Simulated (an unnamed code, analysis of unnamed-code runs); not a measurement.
# How often does S try the jump in Ga2S3 (Cc)?

Aim: the prefactor of a hop in Ga2S3 (Cc) (V_S hop (3.7 Å), charge 0) from the modes of the moving atom at the start and at the top of a path found beforehand. Model: a cell of 80 host atoms with 1 S taken out.

Program: the unnamed code. Level of theory: plane-wave PAW DFT, PBEsol; finite-difference force constants of the moving atom alone. Results are calculated unless marked as measured.

**1. Set-up**

The cell holds 79 atoms: 32 Ga and 47 S. Cell: a = 12.829 Å, b = 12.829 Å, c = 14.008 Å, α = 116.5°, β = 116.5°, γ = 59.8°. It derives from Ga2S3 (space group Cc). Nearest the centre at fractional (0.661, 0.163, 0.369): Ga44 at 0.95 Å, S47 at 1.84 Å, Ga2 at 2.51 Å, S58 at 2.77 Å, S5 at 3.10 Å, S69 at 3.14 Å, S46 at 3.26 Å, Ga43 at 3.57 Å.

The cell's shortest repeat is 12.8 Å.

**2. Vibrations of the moving atom at the start point**

Harmonic transition-state theory takes the prefactor from the modes at the minimum and at the top. Only the moving atom is displaced, by 0.02 Å, which takes six displaced runs and a reference; the host's atoms are held.

Contents of q0.start.modes/input.yaml:

```yaml
crystal:
  lattice:
    - [11.12258966, -6.39364799, -0.00846553]
    - [11.12258966, 6.39364799, -0.00846553]
    - [-7.20867962, 0.0, 12.01065786]
  atoms:
    - { symbol: Ga, position: [0.36399882, 0.43199936, 0.18740107] }
    - { symbol: Ga, position: [0.47938922, 0.34336751, 0.43616523] }
    - { symbol: Ga, position: [0.18527847, 0.27640279, 0.18939465] }
    - { symbol: Ga, position: [0.2823266, 0.17963413, 0.43519625] }
    - { symbol: S, position: [0.38027313, 0.27931986, 0.24138238] }
    - { symbol: S, position: [0.31381704, 0.36198753, 0.49052167] }
    - { symbol: S, position: [0.20452404, 0.11855188, 0.24315821] }
    - { symbol: S, position: [0.12261707, 0.20492871, 0.49237123] }
    - { symbol: S, position: [0.46009736, 0.04257364, 0.00634772] }
    - { symbol: S, position: [0.0464851, 0.45680414, 0.25978321] }
    - { symbol: Ga, position: [0.37041935, 0.42594974, 0.68233641] }
    - { symbol: Ga, position: [0.43358424, 0.3653925, 0.93776847] }
    - { symbol: Ga, position: [0.18189788, 0.27655812, 0.68355877] }
    - { symbol: Ga, position: [0.27974288, 0.1791652, 0.93460057] }
    - { symbol: S, position: [0.38151403, 0.28068206, 0.74477809] }
    - { symbol: S, position: [0.2827207, 0.37785496, 0.99382416] }
    - { symbol: S, position: [0.20615772, 0.11898229, 0.74165948] }
    - { symbol: S, position: [0.12536237, 0.20257739, 0.99630486] }
    - { symbol: S, position: [0.45975991, 0.04140115, 0.50903892] }
    - { symbol: S, position: [0.04741894, 0.4550551, 0.76130002] }
    - { symbol: Ga, position: [0.36495077, 0.93116015, 0.18934419] }
    - { symbol: Ga, position: [0.43113712, 0.86292306, 0.43916327] }
    - { symbol: Ga, position: [0.17820228, 0.77698969, 0.18536828] }
    - { symbol: Ga, position: [0.27291795, 0.6780261, 0.43174853] }
    - { symbol: S, position: [0.37665973, 0.78046075, 0.24572644] }
    - { symbol: S, position: [0.27880661, 0.87720942, 0.49511934] }
    - { symbol: S, position: [0.20092533, 0.61801216, 0.23982988] }
    - { symbol: S, position: [0.10836822, 0.71813414, 0.49082826] }
    - { symbol: S, position: [0.46216839, 0.54321949, 0.00225125] }
    - { symbol: S, position: [0.04531658, 0.957435, 0.26370548] }
    - { symbol: Ga, position: [0.36590005, 0.93002095, 0.68719285] }
    - { symbol: Ga, position: [0.43105202, 0.86472535, 0.93770592] }
    - { symbol: Ga, position: [0.17832453, 0.776566, 0.68197464] }
    - { symbol: Ga, position: [0.27788453, 0.67769117, 0.93157801] }
    - { symbol: S, position: [0.37667934, 0.78083639, 0.7450652] }
    - { symbol: S, position: [0.28177716, 0.87665246, 0.99582217] }
    - { symbol: S, position: [0.20869688, 0.61394396, 0.73765943] }
    - { symbol: S, position: [0.12222961, 0.70079705, 0.99225356] }
    - { symbol: S, position: [0.45293816, 0.5489528, 0.51016859] }
    - { symbol: S, position: [0.04562536, 0.95556011, 0.76120222] }
    - { symbol: Ga, position: [0.86636381, 0.43194778, 0.19382073] }
    - { symbol: Ga, position: [0.92938754, 0.36294882, 0.44070505] }
    - { symbol: Ga, position: [0.67769451, 0.27685962, 0.18707194] }
    - { symbol: Ga, position: [0.70941706, 0.20787718, 0.43187496] }
    - { symbol: S, position: [0.8762808, 0.2800845, 0.24705492] }
    - { symbol: S, position: [0.77727856, 0.38171816, 0.49833445] }
    - { symbol: S, position: [0.69538709, 0.12115729, 0.23883975] }
    - { symbol: S, position: [0.96426837, 0.03927145, 0.01117741] }
    - { symbol: S, position: [0.54358789, 0.45990399, 0.2588352] }
    - { symbol: Ga, position: [0.86501091, 0.43198007, 0.68700113] }
    - { symbol: Ga, position: [0.94368934, 0.36824738, 0.94987834] }
    - { symbol: Ga, position: [0.70729047, 0.28649515, 0.7425702] }
    - { symbol: Ga, position: [0.78174102, 0.17472282, 0.94382142] }
    - { symbol: S, position: [0.89110913, 0.28157716, 0.75705999] }
    - { symbol: S, position: [0.78817698, 0.3715656, 0.99702366] }
    - { symbol: S, position: [0.70388392, 0.11623661, 0.74816882] }
    - { symbol: S, position: [0.61870347, 0.20315707, 0.99381274] }
    - { symbol: S, position: [0.8953084, 0.07791601, 0.51748144] }
    - { symbol: S, position: [0.54684849, 0.460059, 0.73681958] }
    - { symbol: Ga, position: [0.86153594, 0.93789972, 0.19271236] }
    - { symbol: Ga, position: [0.91506369, 0.87903107, 0.4400223] }
    - { symbol: Ga, position: [0.67959577, 0.77672826, 0.18541675] }
    - { symbol: Ga, position: [0.77348158, 0.67642451, 0.43572852] }
    - { symbol: S, position: [0.87572574, 0.78552906, 0.24902059] }
    - { symbol: S, position: [0.77338887, 0.87602858, 0.49755141] }
    - { symbol: S, position: [0.70257866, 0.6186046, 0.24225321] }
    - { symbol: S, position: [0.61605796, 0.69808434, 0.49146326] }
    - { symbol: S, position: [0.95750553, 0.55359564, 0.019515] }
    - { symbol: S, position: [0.54524884, 0.95764421, 0.26024539] }
    - { symbol: Ga, position: [0.86679836, 0.92711438, 0.68771689] }
    - { symbol: Ga, position: [0.93383819, 0.86095089, 0.93929697] }
    - { symbol: Ga, position: [0.67972724, 0.7725852, 0.68333126] }
    - { symbol: Ga, position: [0.77673253, 0.68192093, 0.937497] }
    - { symbol: S, position: [0.87800419, 0.77890367, 0.74631035] }
    - { symbol: S, position: [0.78242184, 0.87906488, 0.99813781] }
    - { symbol: S, position: [0.70588774, 0.61783856, 0.74573334] }
    - { symbol: S, position: [0.61881754, 0.70373874, 0.99293021] }
    - { symbol: S, position: [0.95726751, 0.54211996, 0.5062448] }
    - { symbol: S, position: [0.54725606, 0.95441092, 0.75844598] }
  symmetry: { detect: false }
basis:
  ecutwfc: 420
  xc_grid: 2
hamiltonian:
  xc: pbesol
kpoints:
  mp_grid: { grid: [1, 1, 1], shift: [0.25, 0.25, 0.25] }
scf:
  occupations: { method: fixed }
  max_iter: 100
phonons:
  supercell: [1, 1, 1]
  displaced_sites: [46]
  amplitude: 0.02
```

Run with:

```console
dft run input.yaml --threads 32 --pin off --max-ram 84787MiB --backend cuda --events-out ev --progress --plain --runs-dir out --max-vram 78GiB
```

Numbers of over 12 decimals in the logs are rounded to 6 here.

The program printed:

```text
[... repeated set-up lines and file paths are left out, and long positions are rounded to six places ...]
Engine: dft, aarch64-unknown-linux-gnu
Pseudopotentials: kind: paw
Pseudopotential: Ga, paw, valence charge 13, recommended cutoff 420 eV (normal), Ga.paw
Pseudopotential: S, paw, valence charge 6, recommended cutoff 420 eV (normal), S.paw
Functional definition: PBEsol
  exchange = pbesol_x
  correlation = pbesol_c
[...]
Crystal: 79 atoms, lattice volume = 1707.470 Å³
Basis set: ecut = 420 eV, 33429 PW (Γ), exchange–correlation on 180×180×192 points (8 copies of the dense FFT grid, shifted against one another)
Bands: 428, of which v1, the nominal top of the filled ones, is band 349 counted from 1 (348 counted from 0)
Symmetry: 1 space group operations
k-points: 1
Non-local potential: Ga, projectors of the file, l = 0: 2, l = 1: 2, l = 2: 3, l = 3: 1
Non-local potential: S, projectors of the file, l = 0: 2, l = 1: 2, l = 2: 2
PAW form: soft (Blöchl's): semilocal exchange-correlation on the pseudo side does not see the compensation charge
PAW frozen core: Ga, regenerated for the run's functional, and the local potential with it (the file was generated under x = pbe(κ = 0.804, μ = 0.219515), c = pbe(β = 0.066725))
PAW frozen core: S, regenerated for the run's functional, and the local potential with it (the file was generated under x = pbe(κ = 0.804, μ = 0.219515), c = pbe(β = 0.066725))
PAW one-centre angular grid: Ga, 590 points (default); XC on 64 Gauss nodes
PAW one-centre angular grid: S, 110 points (default); XC on 64 Gauss nodes
Initial density: superposition of atomic densities (neutral atoms: chi_scale 0, normalization atom), corrected by the library's trained network
Initial wavefunctions: pseudopotential atomic-orbital guess
[...]
Functional: x = pbesol(κ = 0.804, μ = 0.123457), c = pbesol(β = 0.046)
SCF iter   1: F=—  HF=-161424.452223 eV  |F-HF|=—  |Δ(HF+E_count)|=         —  Δρ=4.75e-3  dr2=5.70e-1  ethr=1.77e-3  ⟨swp⟩=5.0  Hψ=1351  notcnv=0  defer=74
preconditioner: auto → Resta (q_TF=auto, 2.350 Å⁻¹)  ε∞=4.0  [insulator: Δε(μ)=2.124 eV  Ē_g=13.767 eV  n_scr=380 (ndim 8)  ℏωp=23.7 eV  f_vac=0.029  ε∞_Penn≈4.0]
SCF iter   2: F=—  HF=-161424.312304 eV  |F-HF|=—  |Δ(HF+E_count)|=   1.40e-1  Δρ=1.73e-3  dr2=7.36e-2  ethr=8.17e-5  ⟨swp⟩=3.0  Hψ=839  notcnv=0  defer=77
[...]
SCF iter  11: F=-161424.301589 eV  HF=-161424.301589 eV  |F-HF|=2.04e-10  |Δ(HF+E_count)|=   4.19e-9  Δρ=1.49e-7  dr2=5.23e-10  ethr=1.00e-12  ⟨swp⟩=12.0  Hψ=2438  notcnv=0
SCF 1 converged in 11 iterations: F = -161424.301589 eV  dr2 = 5.23e-10
  greatest PAW one-centre occupation: 0.995 electrons in one spin orbital (limit 2), on the Ga atom at site 23 (counted from 0), in its partial waves of l = 2
[...]
iter 1 solved again at ethr=4.67e-8 eV; its pass at ethr=3.10e-3 eV (dr2=3.26e-4 eV) is discarded
SCF iter   1: F=—  HF=-161424.299079 eV  |F-HF|=—  |Δ(HF+E_count)|=         —  Δρ=1.55e-4  dr2=3.72e-4  ethr=4.67e-8  ⟨swp⟩=3.0  Hψ=1535  notcnv=0  defer=77
SCF iter   2: F=—  HF=-161424.298991 eV  |F-HF|=—  |Δ(HF+E_count)|=   8.71e-5  Δρ=8.24e-5  dr2=8.49e-5  ethr=4.67e-8  ⟨swp⟩=2.0  Hψ=492  notcnv=0  defer=74
[...]
SCF iter   9: F=-161424.300113 eV  HF=-161424.300113 eV  |F-HF|=8.73e-11  |Δ(HF+E_count)|=    0.00e0  Δρ=3.03e-8  dr2=2.06e-11  ethr=1.00e-12  ⟨swp⟩=4.0  Hψ=1327  notcnv=0
SCF 2 converged in 9 iterations: F = -161424.300113 eV  dr2 = 2.06e-11
[...]
iter 1 solved again at ethr=2.09e-10 eV; its pass at ethr=3.10e-3 eV (dr2=1.46e-6 eV) is discarded
[...]
SCF iter   6: F=-161424.300123 eV  HF=-161424.300123 eV  |F-HF|=0.00e0  |Δ(HF+E_count)|=  1.16e-10  Δρ=3.24e-8  dr2=2.71e-11  ethr=1.00e-12  ⟨swp⟩=4.0  Hψ=1135  notcnv=0
SCF 3 converged in 6 iterations: F = -161424.300123 eV  dr2 = 2.71e-11
[...]
iter 1 solved again at ethr=5.66e-8 eV; its pass at ethr=3.10e-3 eV (dr2=3.95e-4 eV) is discarded
[...]
SCF iter   9: F=-161424.299338 eV  HF=-161424.299338 eV  |F-HF|=0.00e0  |Δ(HF+E_count)|=  8.73e-11  Δρ=3.45e-8  dr2=3.33e-11  ethr=1.00e-12  ⟨swp⟩=4.0  Hψ=1479  notcnv=0
SCF 4 converged in 9 iterations: F = -161424.299338 eV  dr2 = 3.33e-11
[...]
SCF 5 converged in 6 iterations: F = -161424.299472 eV  dr2 = 4.60e-11
[...]
SCF 6 converged in 9 iterations: F = -161424.299768 eV  dr2 = 1.89e-11
[...]
SCF 7 converged in 6 iterations: F = -161424.300119 eV  dr2 = 4.14e-11
SCF converged after 11 iterations
[...]
--- Phonons: 6 displaced members + reference (amplitude 0.02 Å, Σ member SCF iterations 45) ---
  symmetry images taken by strict's conditions (phonons.symmetry_images: auto; settled by no image being taken that strict refuses)
  force constants formed among 1 of 79 sites (S 46); the other 78 at rest. The modes move the named sites alone.
  the frequencies, the zero-point energy and the sums are of the block with the acoustic sum rule laid on its rows. Row sums over every site: 4.0e-5 eV/Å² at the most
  transpose residual: 2.0e-3 eV/Å²
  largest component of a force at the reference: 7.2e-3 eV/Å on a named site, 8.4e-3 eV/Å on a site at rest
  frequencies among the named sites at Γ of the cell (cm⁻¹): 191.15 293.63 319.46
  unstable modes among the named sites: 0
  frequencies as built, with no sum rule (cm⁻¹): 191.15 293.63 319.46
  zero-point energy: 0.049857 eV/cell   skipped modes (ω ≤ 0): 0
  not written: the harmonic force-constant file, the file of eigenvectors (these modes' are written with the force constants), the density of states and the dispersion, which are of every site
```

Elapsed: 5.3 s, on 1 × NVIDIA GB200 with 32 threads of Arm Neoverse V2, shared host; peak memory 2.4 GiB.

Read from the output:

```
free energy                : -161424.3016 eV
frequencies of moving atom : 191.1, 293.6, 319.5 cm⁻¹ (negative: imaginary)
```

The three modes are 191, 294 and 319 cm⁻¹: all real, a minimum for this atom with the others held.

**3. Vibrations of the moving atom at the top of the path**

The same at the top, where the mode along the path should be imaginary.

Contents of q0.top.modes/input.yaml:

```yaml
crystal:
  lattice:
    - [11.12258966, -6.39364799, -0.00846553]
    - [11.12258966, 6.39364799, -0.00846553]
    - [-7.20867962, 0.0, 12.01065786]
  atoms:
    - { symbol: Ga, position: [0.35937426, 0.4361003, 0.18550514] }
    - { symbol: Ga, position: [0.47642234, 0.33240894, 0.42199383] }
[... 2 atom lines left out ...]
    - { symbol: S, position: [0.36229085, 0.28492654, 0.23250208] }
[... 37 atom lines left out ...]
    - { symbol: Ga, position: [0.67954781, 0.25125415, 0.19718942] }
    - { symbol: Ga, position: [0.81597306, 0.18171867, 0.45186446] }
[... 1 atom line left out ...]
    - { symbol: S, position: [0.79139621, 0.38485292, 0.51056615] }
    - { symbol: S, position: [0.651393, 0.16603523, 0.30920613] }
[... 10 atom lines left out ...]
    - { symbol: S, position: [0.96336773, 0.04549146, 0.53702958] }
[... 1 atom line left out ...]
    - { symbol: Ga, position: [0.83227712, 0.97959184, 0.18934068] }
    - { symbol: Ga, position: [0.9298566, 0.86518911, 0.43615404] }
[... 2 atom lines left out ...]
    - { symbol: S, position: [0.86614574, 0.80714583, 0.24544684] }
    - { symbol: S, position: [0.77824422, 0.88311284, 0.49701395] }
[... 3 atom lines left out ...]
    - { symbol: S, position: [0.53832407, 0.95758618, 0.26207759] }
[... 9 atom lines left out ...]
    - { symbol: S, position: [0.5432925, 0.95490449, 0.75699288] }
  symmetry: { detect: false }
basis:
  ecutwfc: 420
  xc_grid: 2
hamiltonian:
  xc: pbesol
kpoints:
  mp_grid: { grid: [1, 1, 1], shift: [0.25, 0.25, 0.25] }
scf:
  occupations: { method: fixed }
  max_iter: 100
phonons:
  supercell: [1, 1, 1]
  displaced_sites: [46]
  amplitude: 0.02
```

The program printed:

```text
[...]
Crystal: 79 atoms, lattice volume = 1707.470 Å³
Basis set: ecut = 420 eV, 33429 PW (Γ), exchange–correlation on 180×180×192 points (8 copies of the dense FFT grid, shifted against one another)
Bands: 428, of which v1, the nominal top of the filled ones, is band 349 counted from 1 (348 counted from 0)
[... 1 set-up line as in the run before ...]
k-points: 1
[...]
SCF iter   1: F=—  HF=-161421.866827 eV  |F-HF|=—  |Δ(HF+E_count)|=         —  Δρ=4.98e-3  dr2=7.34e-1  ethr=1.77e-3  ⟨swp⟩=5.0  Hψ=1348  notcnv=0  defer=76
[...]
SCF iter   2: F=—  HF=-161421.692018 eV  |F-HF|=—  |Δ(HF+E_count)|=   1.75e-1  Δρ=1.87e-3  dr2=9.57e-2  ethr=1.05e-4  ⟨swp⟩=3.0  Hψ=664  notcnv=0  defer=77
[...]
SCF iter  13: F=-161421.673976 eV  HF=-161421.673976 eV  |F-HF|=1.75e-10  |Δ(HF+E_count)|=   1.25e-9  Δρ=1.04e-7  dr2=2.93e-10  ethr=1.00e-12  ⟨swp⟩=4.0  Hψ=1479  notcnv=0
SCF 1 converged in 13 iterations: F = -161421.673976 eV  dr2 = 2.93e-10
[...]
SCF iter   2: F=—  HF=-161421.671672 eV  |F-HF|=—  |Δ(HF+E_count)|=   1.77e-4  Δρ=9.26e-5  dr2=1.24e-4  ethr=1.29e-7  ⟨swp⟩=2.0  Hψ=544  notcnv=0  defer=76
[...]
SCF iter  10: F=-161421.672555 eV  HF=-161421.672555 eV  |F-HF|=2.91e-11  |Δ(HF+E_count)|=  1.75e-10  Δρ=3.39e-8  dr2=3.72e-11  ethr=1.00e-12  ⟨swp⟩=4.0  Hψ=1476  notcnv=0
SCF 2 converged in 10 iterations: F = -161421.672555 eV  dr2 = 3.72e-11
[...]
SCF iter   7: F=-161421.672806 eV  HF=-161421.672806 eV  |F-HF|=1.16e-10  |Δ(HF+E_count)|=  5.82e-11  Δρ=2.85e-8  dr2=2.40e-11  ethr=1.00e-12  ⟨swp⟩=4.0  Hψ=1329  notcnv=0
SCF 3 converged in 7 iterations: F = -161421.672806 eV  dr2 = 2.40e-11
[...]
SCF iter  10: F=-161421.672807 eV  HF=-161421.672807 eV  |F-HF|=1.75e-10  |Δ(HF+E_count)|=  1.16e-10  Δρ=5.55e-8  dr2=9.15e-11  ethr=1.00e-12  ⟨swp⟩=5.0  Hψ=1477  notcnv=0
SCF 4 converged in 10 iterations: F = -161421.672807 eV  dr2 = 9.15e-11
[...]
SCF 5 converged in 7 iterations: F = -161421.673365 eV  dr2 = 1.38e-11
[...]
SCF 6 converged in 11 iterations: F = -161421.672630 eV  dr2 = 3.08e-11
[...]
SCF 7 converged in 7 iterations: F = -161421.672210 eV  dr2 = 2.61e-11
SCF converged after 13 iterations
[...]
transpose residual: 2.3e-3 eV/Å²
[...]
frequencies among the named sites at Γ of the cell (cm⁻¹): -133.80 213.01 362.19
  unstable modes among the named sites: 1
  frequencies as built, with no sum rule (cm⁻¹): -133.80 213.01 362.19
  zero-point energy: 0.035658 eV/cell   skipped modes (ω ≤ 0): 1, of them read as no rigid motion or as one in doubt: 1 (1.000e0 modes/cell left out, lowest -133.80 cm⁻¹)
[...]
```

Run time: 5.9 s. Hardware: 1 × NVIDIA GB200 with 32 threads; peak memory 2.4 GiB.

Read from the output:

* free energy: -161421.6740 eV
* frequencies of moving atom: -133.8, 213.0, 362.2 cm⁻¹ (negative: imaginary)

The three modes are 134i, 213 and 362 cm⁻¹: one imaginary, a saddle of first order for this atom with the others held.

**4. Attempt frequency and hop rate**

Analysis of the runs above: harmonic transition-state theory from the moving atom's modes alone (Vineyard), PBEsol.

It gives:

```
attempt frequency : 6.967 THz
```

Hop rate against temperature:

```tsv
temperature (K)	hop rate (1/s)
200	4.3e-54
300	5.0e-32
400	5.5e-21
600	5.9e-10
800	1.9e-4
1000	0.399
```

**5. Summary of results**

```json
{
  "attempt frequency (attempt frequency and hop rate)": "6.97 THz"
}
```

What this shows: The attempt frequency, the product of the three frequencies at the start over that of the two real ones at the top (Vineyard), is 7.0 THz. With the barrier of 2.63 eV it gives 5.9e-10 hops a second at 600 K along this one path; equivalent neighbouring sites multiply that. The host's atoms were held, though they move along the path too, so the prefactor is rough. What this leaves open: one k-point off the zone centre stands for the whole zone.

[Logs are printed without paths, hosts, clocks, repeated set-up lines and the standing remarks that a program may print on its own settings, such as how far it seeks lower states.]

[Hosts, paths, dates, database ids (printed as entryN), source tags and the programs' standing remarks are cut or masked in the printed files.]
